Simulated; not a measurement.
# ZnSiAs2 (I-42d): lattice thermal conductivity

How well does the lattice of ZnSiAs2 conduct heat? The starting cell is a computed one from a database.

What experiment has found for this phase:
- thermal conductivity 14 W/m/K near room temperature (given in “Combining the AFLOW GIBBS and Elastic Libraries to efficiently and robustly screen thermo-mechanical properties of solids”, 2017, arXiv:1611.05714)

Calculated with an electronic-structure code; DFT LDA, scalar-relativistic, plane waves, PAW; PAW set soft_1.

### 1. The starting structure

The structure is tetragonal, space group I-42d (No. 122). Conventional cell: a = 5.607 Å, b = 5.607 Å, c = 10.939 Å, α = 90.00°, β = 90.00°, γ = 90.00°. Zn has 4 As at 2.45 Å nearest. Nearest to Si lie 4 As at 2.37 Å. Nearest to As lie 2 Si at 2.37 Å and 2 Zn at 2.45 Å. Farther neighbours are not listed.

### 2. A first coarse run

A cheap single point shows whether the cell is a metal or an insulator and how far it is from rest; that sets the k-mesh and the occupations of what follows.

The input, input.yaml:

```yaml
crystal:
  lattice:
    - [-2.8034814401, 2.8034814401, 5.4693400406]
    - [2.8034814401, -2.8034814401, 5.4693400406]
    - [2.8034814401, 2.8034814401, -5.4693400406]
  atoms:
    - { symbol: Zn, position: [0.0, 0.0, 0.0] }
    - { symbol: Zn, position: [0.75, 0.25, 0.5] }
    - { symbol: Si, position: [0.5, 0.5, 0.0] }
    - { symbol: Si, position: [0.25, 0.75, 0.5] }
    - { symbol: As, position: [0.875, 0.86220828, 0.48720828] }
    - { symbol: As, position: [0.13779172, 0.625, 0.01279172] }
    - { symbol: As, position: [0.61220828, 0.125, 0.98720828] }
    - { symbol: As, position: [0.375, 0.38779172, 0.51279172] }
kpoints:
  mp_grid: { grid: [4, 4, 4] }
hamiltonian:
  xc: lda
  pseudopotentials: { kind: paw, paw: { folder: soft_1 }, xc_functional: pbe }
scf:
  occupations: { method: gaussian, width: 0.1 }
  lower_state_search: "off"
output:
  forces: true
  stress: true
  eigenvalues: true
```

Launch:

```bash
> dft run input.yaml --threads 18 --pin off --max-ram 92160MiB --backend cuda --events-out ev --progress --plain --runs-dir out
```

Numbers of over 12 decimals in the logs are rounded to 6 here.

The program printed:

```text
Engine: dft, aarch64-unknown-linux-gnu
Pseudopotentials: kind: paw
Pseudopotential: Zn, paw, valence charge 12, recommended cutoff 420 eV (normal), soft_1/Zn.paw
Pseudopotential: Si, paw, valence charge 4, recommended cutoff 420 eV (normal), soft_1/Si.paw
Pseudopotential: As, paw, valence charge 15, recommended cutoff 420 eV (normal), soft_1/As.paw
Functional definition: SPW92
  exchange = slater_x
  correlation = pw_c
device memory: the entry about to start is reckoned to put 15.4 GiB on a device that reports 182.5 GiB free
GPU FFT provider: cuFFT
GPU libraries: cuBLAS 13.8.1, cuFFT 12.4.0, cuSOLVER 12.3.2
GPU matrix products: emulated (plane waves: as basis.precision tells), large ones in fixed point in workspaces of 1.00 GiB
Crystal: 8 atoms, lattice volume = 171.945 Å³
Basis set: ecut = 420 eV, 3387 PW (Γ)
Bands: 56, of which v1, the nominal top of the filled ones, is band 46 counted from 1 (45 counted from 0)
Symmetry: 8 space group operations
Space group: I-42d (ITA 122), of the structure as read, at distance tolerance 5.6e-5 Å
k-points: 13 of 64 (time reversal used)
Non-local potential: Zn, projectors of the file, l = 0: 2, l = 1: 2, l = 2: 3, l = 3: 1
Non-local potential: Si, projectors of the file, l = 0: 2, l = 1: 2, l = 2: 1
Non-local potential: As, projectors of the file, l = 0: 2, l = 1: 2, l = 2: 3, l = 3: 1
PAW form: soft (Blöchl's): semilocal exchange-correlation on the pseudo side does not see the compensation charge
PAW frozen core: Zn, regenerated for the run's functional, and the local potential with it (the file was generated under x = pbe(κ = 0.804, μ = 0.219515), c = pbe(β = 0.066725))
PAW frozen core: Si, regenerated for the run's functional, and the local potential with it (the file was generated under x = pbe(κ = 0.804, μ = 0.219515), c = pbe(β = 0.066725))
PAW frozen core: As, regenerated for the run's functional, and the local potential with it (the file was generated under x = pbe(κ = 0.804, μ = 0.219515), c = pbe(β = 0.066725))
PAW one-centre angular grid: Zn, 590 points (default); XC on 64 Gauss nodes
PAW one-centre angular grid: Si, 110 points (default); XC on 64 Gauss nodes
PAW one-centre angular grid: As, 590 points (default); XC on 64 Gauss nodes
Initial density: superposition of atomic densities (chi_scale 0.1, normalization cell, long waves kept (reshape's long-wave potential 0.02 eV rms))
Initial wavefunctions: pseudopotential atomic-orbital guess
GPU buffer pool allocated for 110592 grid points (all kernels)
GPU transforms: local potential and band sums: pruned to the plane-wave sphere, on 45×45×45
Functional: x = slater, c = lda
SCF iter   1: F=—  HF=-26806.510539 eV  |F-HF|=—  |Δ(HF+E_count)|=         —  Δρ=3.88e-2  dr2=2.09e0  ethr=3.10e-3  ⟨swp⟩=7.8  Hψ=3180  notcnv=0
preconditioner: auto → Resta (q_TF=auto, 2.458 Å⁻¹)  ε∞=5.2  [insulator: Δε(μ)=1.034 eV  Ē_g=10.016 eV  σ=0.100 eV  W_gap=1.00  n_scr=36 (ndim 8)  ℏωp=20.4 eV  f_vac=0.000  D(μ)=0.00/eV (n_scr^D=0)  ε∞_Penn≈5.2]
SCF iter   2: F=—  HF=-26806.095269 eV  |F-HF|=—  |Δ(HF+E_count)|=   4.15e-1  Δρ=2.02e-2  dr2=6.16e-1  ethr=2.27e-3  ⟨swp⟩=2.0  Hψ=1135  notcnv=0  defer=45
SCF iter   3: F=—  HF=-26806.011827 eV  |F-HF|=—  |Δ(HF+E_count)|=   8.34e-2  Δρ=1.39e-2  dr2=1.99e-1  ethr=6.70e-4  ⟨swp⟩=2.0  Hψ=1053  notcnv=0  defer=45
SCF iter   4: F=—  HF=-26805.912477 eV  |F-HF|=—  |Δ(HF+E_count)|=   9.94e-2  Δρ=3.15e-3  dr2=1.24e-2  ethr=2.16e-4  ⟨swp⟩=2.0  Hψ=1213  notcnv=0  defer=46
SCF iter   5: F=—  HF=-26805.912033 eV  |F-HF|=—  |Δ(HF+E_count)|=   4.44e-4  Δρ=4.15e-4  dr2=3.97e-4  ethr=1.35e-5  ⟨swp⟩=2.0  Hψ=952  notcnv=0  defer=33
automatic band count: iteration 5 solves 55 bands in place of 56: the levels show a gap, and the empty bands left out lie too high to hold charge; the band table lists the bands solved (type scf.n_extra_bands for more)
SCF iter   6: F=—  HF=-26805.912259 eV  |F-HF|=—  |Δ(HF+E_count)|=   2.26e-4  Δρ=2.34e-4  dr2=8.88e-5  ethr=4.32e-7  ⟨swp⟩=2.0  Hψ=1280  notcnv=0  defer=33
SCF iter   7: F=—  HF=-26805.912185 eV  |F-HF|=—  |Δ(HF+E_count)|=   7.39e-5  Δρ=9.30e-5  dr2=1.42e-5  ethr=9.65e-8  ⟨swp⟩=2.0  Hψ=1280  notcnv=0  defer=33
SCF iter   8: F=—  HF=-26805.912184 eV  |F-HF|=—  |Δ(HF+E_count)|=   8.27e-7  Δρ=2.25e-5  dr2=3.93e-7  ethr=1.54e-8  ⟨swp⟩=2.0  Hψ=1279  notcnv=0  defer=33
SCF iter   9: F=-26805.912185 eV  HF=-26805.912185 eV  |F-HF|=2.84e-8  |Δ(HF+E_count)|=   4.88e-7  Δρ=8.45e-6  dr2=8.09e-8  ethr=1.09e-10  ⟨swp⟩=11.8  Hψ=3523  notcnv=0
SCF 1 converged in 9 iterations: F = -26805.912185 eV  dr2 = 8.09e-8
  greatest PAW one-centre occupation: 0.999 electrons in one spin orbital (limit 2), on the As atom at site 7 (counted from 0), in its partial waves of l = 2
SCF converged after 9 iterations
Free energy (F): -26805.912185 eV
Harris-Foulkes:  -26805.912185 eV  (|F-HF|=2.84e-8)
Internal energy: -26805.912185 eV  (E = F + TS)
E sigma→0 (E₀):  -26805.912185 eV
Fermi energy:    7.842160 eV
--- Per-component energies (eV) ---
  E_band       = -1049.295107
  E_kinetic    = 771.234107
  E_local      = -13281.652008  (includes V_loc(G=0)·N_el)
  E_nonlocal   = 129.391357
  E_hartree    = 6573.994598
  E_xc         = -549.136202
  E_vxc        = -496.369794  (∫ρ·V_xc dr)
  E_paw        = -12347.842540  (= ΣΔE_a)
  E_vpaw       = -1319.905085  (= ΣTr[D̂ρ^β])
  E_aug_tail   = -0.000473  (compensation charges beyond the density's cutoff)
  E_ewald      = -8113.484890
  E_core_change = 11.583865  (= ΣΔE_core)
  E_smearing   = -0.000000  (= −TS)
  E_closure    = -0.000000  (closes the sum)
  Σ components = -26805.912185   (vs F -26805.912185, Δ=0.00e0)
--- Forces (eV/Å), atoms counted from 1 ---
  atom   1  Zn     0.00000000     0.00000000    -0.00000000
  atom   2  Zn     0.00000000    -0.00000000     0.00000000
  atom   3  Si     0.00000000     0.00000000     0.00000000
  atom   4  Si    -0.00000000     0.00000000     0.00000000
  atom   5  As     0.15661788     0.00000000    -0.00000000
  atom   6  As    -0.00000000    -0.15661788    -0.00000000
  atom   7  As    -0.00000000     0.15661788     0.00000000
  atom   8  As    -0.15661788    -0.00000000     0.00000000
  max |Σ_I F_I| component: 2.78e-17 eV/Å
--- Stress (GPa, compression-positive) ---
       -2.735930      -0.000000       0.000000
       -0.000000      -2.735930      -0.000000
        0.000000       0.000000      -2.648193
  P = ⅓ Tr σ = -2.7067 GPa (-27.067 kbar)
--- Band table (eV; the first three rows and the last of 13) ---
  k-point 0: bands = [... 42 lower, 4.9630, 7.2395, 7.2395, 7.3720, 8.3123, 8.4416, 9.0092, 10.3089, ... 5 higher]
  k-point 1: bands = [... 42 lower, 5.3394, 5.7388, 6.1358, 7.0379, 9.0850, 9.5227, 10.0077, 10.7427, ... 5 higher]
  k-point 2: bands = [... 42 lower, 6.2315, 6.2315, 6.7274, 6.7274, 8.4876, 8.4876, 10.0092, 10.0092, ... 5 higher]
  k-point 12: bands = [... 42 lower, 5.4370, 5.4370, 6.1688, 6.1688, 8.6109, 8.6109, 8.7941, 8.7941, ... 5 higher]
```

Run time: 1.6 s. Hardware: 1 × NVIDIA GB200 with 18 threads of Arm Neoverse V2, shared host; peak memory 1.2 GiB; 3.7 s of CPU time.

The column dr2 measures how far the density is from self-consistency, as an energy; F and HF (Harris–Foulkes) agree once it is small.

Numbers from this step:

```
pressure          : -2.707 GPa
gap on the k-mesh : 0.9403 eV
volume per atom   : 21.49 Å³/atom
```

Force by atom:

| atom | x (eV/Å) | y (eV/Å) | z (eV/Å) | size |
| --- | --- | --- | --- | --- |
| Zn1 | 0.000 | 0.000 | 0.000 | 0.000 |
| Zn2 | 0.000 | 0.000 | 0.000 | 0.000 |
| Si3 | 0.000 | 0.000 | 0.000 | 0.000 |
| Si4 | 0.000 | 0.000 | 0.000 | 0.000 |
| As5 | 0.157 | 0.000 | 0.000 | 0.157 |
| As6 | 0.000 | -0.157 | 0.000 | 0.157 |
| As7 | 0.000 | 0.157 | 0.000 | 0.157 |
| As8 | -0.157 | 0.000 | 0.000 | 0.157 |

The start is under -2.7 GPa at this level and looks like an insulator or semiconductor on this mesh.

### 3. Relaxation

The vibrations must be taken about the equilibrium of this functional, not about the starting cell, so the structure is relaxed.

Changes to input.yaml since step 2:

```diff
@@ -15,3 +15,3 @@
 kpoints:
-  mp_grid: { grid: [4, 4, 4] }
+  mp_grid: { grid: [8, 8, 8] }
 hamiltonian:
@@ -20,3 +20,3 @@
 scf:
-  occupations: { method: gaussian, width: 0.1 }
+  occupations: { method: gaussian, width: 0.02 }
   lower_state_search: "off"
@@ -26 +26,6 @@
   eigenvalues: true
+relax:
+  adjacent_minimum: "off"
+  f_tol: 0.005
+  max_steps: 80
+  cell: { stress_tol: 0.05 }
```

The program printed:

```text
[...]
Crystal: 8 atoms, lattice volume = 171.945 Å³
Basis set: ecut = 420 eV, 3387 PW (Γ)
Bands: 56, of which v1, the nominal top of the filled ones, is band 46 counted from 1 (45 counted from 0)
Symmetry: 8 space group operations
[...]
k-points: 59 of 512 (time reversal used)
[...]
SCF iter   1: F=—  HF=-26806.521412 eV  |F-HF|=—  |Δ(HF+E_count)|=         —  Δρ=3.87e-2  dr2=2.09e0  ethr=3.10e-3  ⟨swp⟩=8.9  Hψ=14845  notcnv=0
[...]
SCF iter   2: F=—  HF=-26806.108306 eV  |F-HF|=—  |Δ(HF+E_count)|=   4.13e-1  Δρ=2.01e-2  dr2=6.12e-1  ethr=2.27e-3  ⟨swp⟩=2.1  Hψ=5123  notcnv=0  defer=178
[...]
SCF iter   9: F=-26805.926076 eV  HF=-26805.926076 eV  |F-HF|=9.76e-9  |Δ(HF+E_count)|=   7.28e-7  Δρ=5.73e-6  dr2=3.42e-8  ethr=1.09e-10  ⟨swp⟩=12.3  Hψ=16781  notcnv=0
SCF 1 converged in 9 iterations: F = -26805.926076 eV  dr2 = 3.42e-8
[...]
relax step   1: F+E_penalty+E_count = -26805.92607562 eV  Δ(F+E_penalty+E_count) = +0.000e0 eV  max|allowed force component| = 1.664e-1 eV/Å  Δτ_max = 0.0000 Å  P = -2.669 GPa  Ω = 171.945 Å³  (9 SCF iters, dr2 threshold 1.00e-7 eV, accepted)
[...]
Crystal: 8 atoms, lattice volume = 166.916 Å³
Basis set: ecut = 420 eV, 3267 PW (Γ)
[...]
iter 1 solved again at ethr=5.74e-6 eV; its pass at ethr=3.10e-3 eV (dr2=5.28e-3 eV) is discarded
[...]
SCF iter   2: F=—  HF=-26805.986198 eV  |F-HF|=—  |Δ(HF+E_count)|=   1.06e-3  Δρ=1.04e-3  dr2=1.96e-3  ethr=5.74e-6  ⟨swp⟩=2.0  Hψ=5116  notcnv=0
[...]
SCF 2 converged in 6 iterations: F = -26805.985675 eV  dr2 = 7.76e-7
[...]
relax step   2: F+E_penalty+E_count = -26805.98567458 eV  Δ(F+E_penalty+E_count) = -5.960e-2 eV  max|allowed force component| = 4.074e-2 eV/Å  Δτ_max = 0.0159 Å  P = -0.582 GPa  Ω = 166.916 Å³  energy of the carried Pulay correction = +9.877e-4 eV  (6 SCF iters, dr2 threshold 8.00e-7 eV, accepted)
[...]
SCF 3 converged in 5 iterations: F = -26805.988966 eV  dr2 = 2.85e-7
[...]
relax step   3: F+E_penalty+E_count = -26805.98896576 eV  Δ(F+E_penalty+E_count) = -3.291e-3 eV  max|allowed force component| = 3.380e-3 eV/Å  Δτ_max = 0.0049 Å  P = +0.062 GPa  Ω = 165.534 Å³  energy of the carried Pulay correction = +1.264e-3 eV  (5 SCF iters, dr2 threshold 8.00e-7 eV, accepted)
[...]
relax step   4: F+E_penalty+E_count = -26805.98897338 eV  Δ(F+E_penalty+E_count) = -7.619e-6 eV  max|allowed force component| = 1.849e-4 eV/Å  Δτ_max = 0.0001 Å  P = +0.002 GPa  Ω = 165.655 Å³  energy of the carried Pulay correction = +1.240e-3 eV  (5 SCF iters, dr2 threshold 1.37e-8 eV, accepted)
[...]
SCF 5 converged in 6 iterations: F = -26805.987797 eV  dr2 = 6.74e-11
[...]
relax step   5: F+E_penalty+E_count = -26805.98779732 eV  Δ(F+E_penalty+E_count) = +1.176e-3 eV  max|allowed force component| = 3.121e-4 eV/Å  Δτ_max = 0.0000 Å  P = -0.001 GPa  Ω = 165.655 Å³  stress off target by 3.49e-3 GPa  SCF on the basis re-selected at this cell (its energy is not comparable with the rows above)  (6 SCF iters)
[...]
SCF converged after 6 iterations
Free energy (F): -26805.987797 eV
[...]
Internal energy: -26805.987797 eV  (E = F + TS)
E sigma→0 (E₀):  -26805.987797 eV
Fermi energy:    8.371848 eV
[...]
--- Forces (eV/Å), atoms counted from 1 ---
  atom   1  Zn     0.00000000     0.00000000     0.00000000
  atom   2  Zn     0.00000000    -0.00000000     0.00000000
  atom   3  Si     0.00000000     0.00000000     0.00000000
  atom   4  Si     0.00000000    -0.00000000     0.00000000
  atom   5  As     0.00031206     0.00000000     0.00000000
  atom   6  As    -0.00000000    -0.00031206     0.00000000
  atom   7  As     0.00000000     0.00031206     0.00000000
  atom   8  As    -0.00031206     0.00000000     0.00000000
  max |Σ_I F_I| component: 2.83e-17 eV/Å
--- Stress (GPa, compression-positive) ---
       -0.002931      -0.000000       0.000000
       -0.000000      -0.002931      -0.000000
        0.000000      -0.000000       0.003493
  P = ⅓ Tr σ = -0.0008 GPa (-0.008 kbar)
--- Band table (eV; the first three rows and the last of 59) ---
  k-point 0: bands = [... 42 lower, 5.3055, 7.7548, 7.7548, 7.8771, 8.8666, 9.0713, 9.4846, 10.8317, ... 6 higher]
  k-point 1: bands = [... 42 lower, 5.5121, 6.5509, 7.4298, 7.7017, 9.1795, 9.8360, 10.2809, 10.8135, ... 6 higher]
  k-point 2: bands = [... 42 lower, 5.7289, 6.1286, 6.5583, 7.5388, 9.5491, 10.1339, 10.5761, 11.3593, ... 6 higher]
  k-point 58: bands = [... 42 lower, 5.8732, 5.8732, 6.5650, 6.5650, 9.0181, 9.0181, 9.2288, 9.2288, ... 6 higher]
--- Relaxed structure (4 steps of the walk, 4 accepted, 1 SCFs on fresh bases) ---
  F+E_penalty+E_count = -26805.98779732 eV   max|allowed force component| = 3.121e-4 eV/Å   (the final SCF, on the basis selected at the relaxed cell)
  cell:  # Å, volume = 165.6546 Å³
    - [-2.765302, 2.765302, 5.415749]
    - [2.765302, -2.765302, 5.415749]
    - [2.765302, 2.765302, -5.415749]
  atoms:
    - { symbol: Zn, position: [0, 0, 1.1602026219729462e-19] }
    - { symbol: Zn, position: [0.75, 0.250000, 0.5] }
    - { symbol: Si, position: [0.5, 0.5, 1.1602026219729392e-19] }
    - { symbol: Si, position: [0.250000, 0.75, 0.5] }
    - { symbol: As, position: [0.875000, 0.865940, 0.490940] }
    - { symbol: As, position: [0.134060, 0.625, 0.0090599] }
    - { symbol: As, position: [0.615940, 0.125000, 0.990940] }
    - { symbol: As, position: [0.375, 0.384060, 0.509060] }
```

The job ended after 5.5 s (1 × NVIDIA GB200 with 18 threads; peak memory 1.2 GiB; 15 s of CPU time).

Step by step:

| step | energy less that of the first step (eV) | largest force component (eV/Å) | pressure (GPa) | volume (Å³) |
| --- | --- | --- | --- | --- |
| 1 | 0.0000 | 0.1664 | -2.67 | 171.95 |
| 2 | -0.0596 | 0.0407 | -0.58 | 166.92 |
| 3 | -0.0629 | 0.0034 | 0.06 | 165.53 |
| 4 | -0.0629 | 0.0002 | 0.00 | 165.65 |
| 5 | -0.0617 | 0.0003 | 0.00 | 165.65 |

The log counts 1 steps on a newly chosen plane-wave basis, not all of them marked here; energy and pressure can jump at such steps.

The run keeps the 8 symmetry operations that it works with, so distortions that break them were not tested.

| conventional cell, symmetrised | before | after | change |
| --- | --- | --- | --- |
| a (Å) | 5.607 | 5.531 | -1.4 % |
| b (Å) | 5.607 | 5.531 | -1.4 % |
| c (Å) | 10.939 | 10.831 | -1.0 % |
| volume (Å³/atom) | 21.49 | 20.71 | -3.7 % |

The atoms that moved most (Å, as changes of fractional coordinates times the final cell):

| atom | dx | dy | dz | length |
| --- | --- | --- | --- | --- |
| As6 | 0.000 | -0.021 | 0.000 | 0.021 |
| As5 | 0.021 | 0.000 | 0.000 | 0.021 |
| As8 | -0.021 | 0.000 | 0.000 | 0.021 |
| As7 | 0.000 | 0.021 | 0.000 | 0.021 |

This step gave:

```yaml
pressure: -7.90e-4 GPa
gap_on_the_k_mesh: 0.9895 eV
volume_per_atom: 20.71 Å³/atom
```

The relaxation ends with a largest force component of 3.1e-4 eV/Å and a pressure of 0.00 GPa.

### 4. Relaxing to small residual forces and stress

The thresholds are tightened for a last relaxation ahead of the phonons, and where mesh or smearing change with them the cell follows.

The input, input.yaml:

```yaml
crystal:
  lattice:
    - [-2.7653018273, 2.7653018273, 5.4157489942]
    - [2.7653018273, -2.7653018273, 5.4157489942]
    - [2.7653018273, 2.7653018273, -5.4157489942]
  atoms:
    - { symbol: Zn, position: [0.0, 0.0, 0.0] }
    - { symbol: Zn, position: [0.75, 0.25, 0.5] }
    - { symbol: Si, position: [0.5, 0.5, 0.0] }
    - { symbol: Si, position: [0.25, 0.75, 0.5] }
    - { symbol: As, position: [0.875, 0.8659400994, 0.4909400994] }
    - { symbol: As, position: [0.1340599006, 0.625, 0.0090599006] }
    - { symbol: As, position: [0.6159400994, 0.125, 0.9909400994] }
    - { symbol: As, position: [0.375, 0.3840599006, 0.5090599006] }
kpoints:
  mp_grid: { grid: [8, 8, 8] }
hamiltonian:
  xc: lda
  pseudopotentials: { kind: paw, paw: { folder: soft_1 }, xc_functional: pbe }
scf:
  occupations: { method: fixed }
  lower_state_search: "off"
output:
  forces: true
  stress: true
  eigenvalues: true
relax:
  adjacent_minimum: "off"
  f_tol: 0.001
  max_steps: 60
  cell: { stress_tol: 0.01 }
```

The program printed:

```text
[...]
Crystal: 8 atoms, lattice volume = 165.655 Å³
Basis set: ecut = 420 eV, 3251 PW (Γ)
Bands: 56, of which v1, the nominal top of the filled ones, is band 46 counted from 1 (45 counted from 0)
Symmetry: 8 space group operations
[...]
k-points: 59 of 512 (time reversal used)
[...]
- [2.7653018273, 2.7653018273, -5.4157489942]
  atoms:
    - { symbol: Zn, position: [0.0, 0.0, 0.0] }
    - { symbol: Zn, position: [0.75, 0.25, 0.5] }
    - { symbol: Si, position: [0.5, 0.5, 0.0] }
    - { symbol: Si, position: [0.25, 0.75, 0.5] }
    - { symbol: As, position: [0.875, 0.8659400994, 0.490940] }
    - { symbol: As, position: [0.134060, 0.625, 0.0090599] }
    - { symbol: As, position: [0.6159400994, 0.125000, 0.9909400994] }
    - { symbol: As, position: [0.375000, 0.384060, 0.509060] }
[key lines of the parts left out:]
SCF converged after 7 iterations
Free energy (F): -26805.987797 eV
Fermi energy:    7.877072 eV
P = ⅓ Tr σ = -0.0008 GPa (-0.008 kbar)
```

Elapsed: 3.3 s, on 1 × NVIDIA GB200 with 18 threads; peak memory 1.2 GiB.

Little changed from the start: no atom moved by 0.005 Å and no cell edge by 0.1 %.

This step gave:

* pressure: -7.92e-4 GPa

The residual pressure is -7.9e-4 GPa, small enough for phonons.

(Continued in part 2 of 2.)

[Logs are printed without paths, hosts, clocks, repeated set-up lines and the standing remarks that a program may print on its own settings, such as how far it seeks lower states.]

[Hosts, paths, dates, database ids (printed as entryN), source tags and the programs' standing remarks are cut or masked in the printed files.]

[A step with changed settings may run another functional than the one named; its input shows which.]
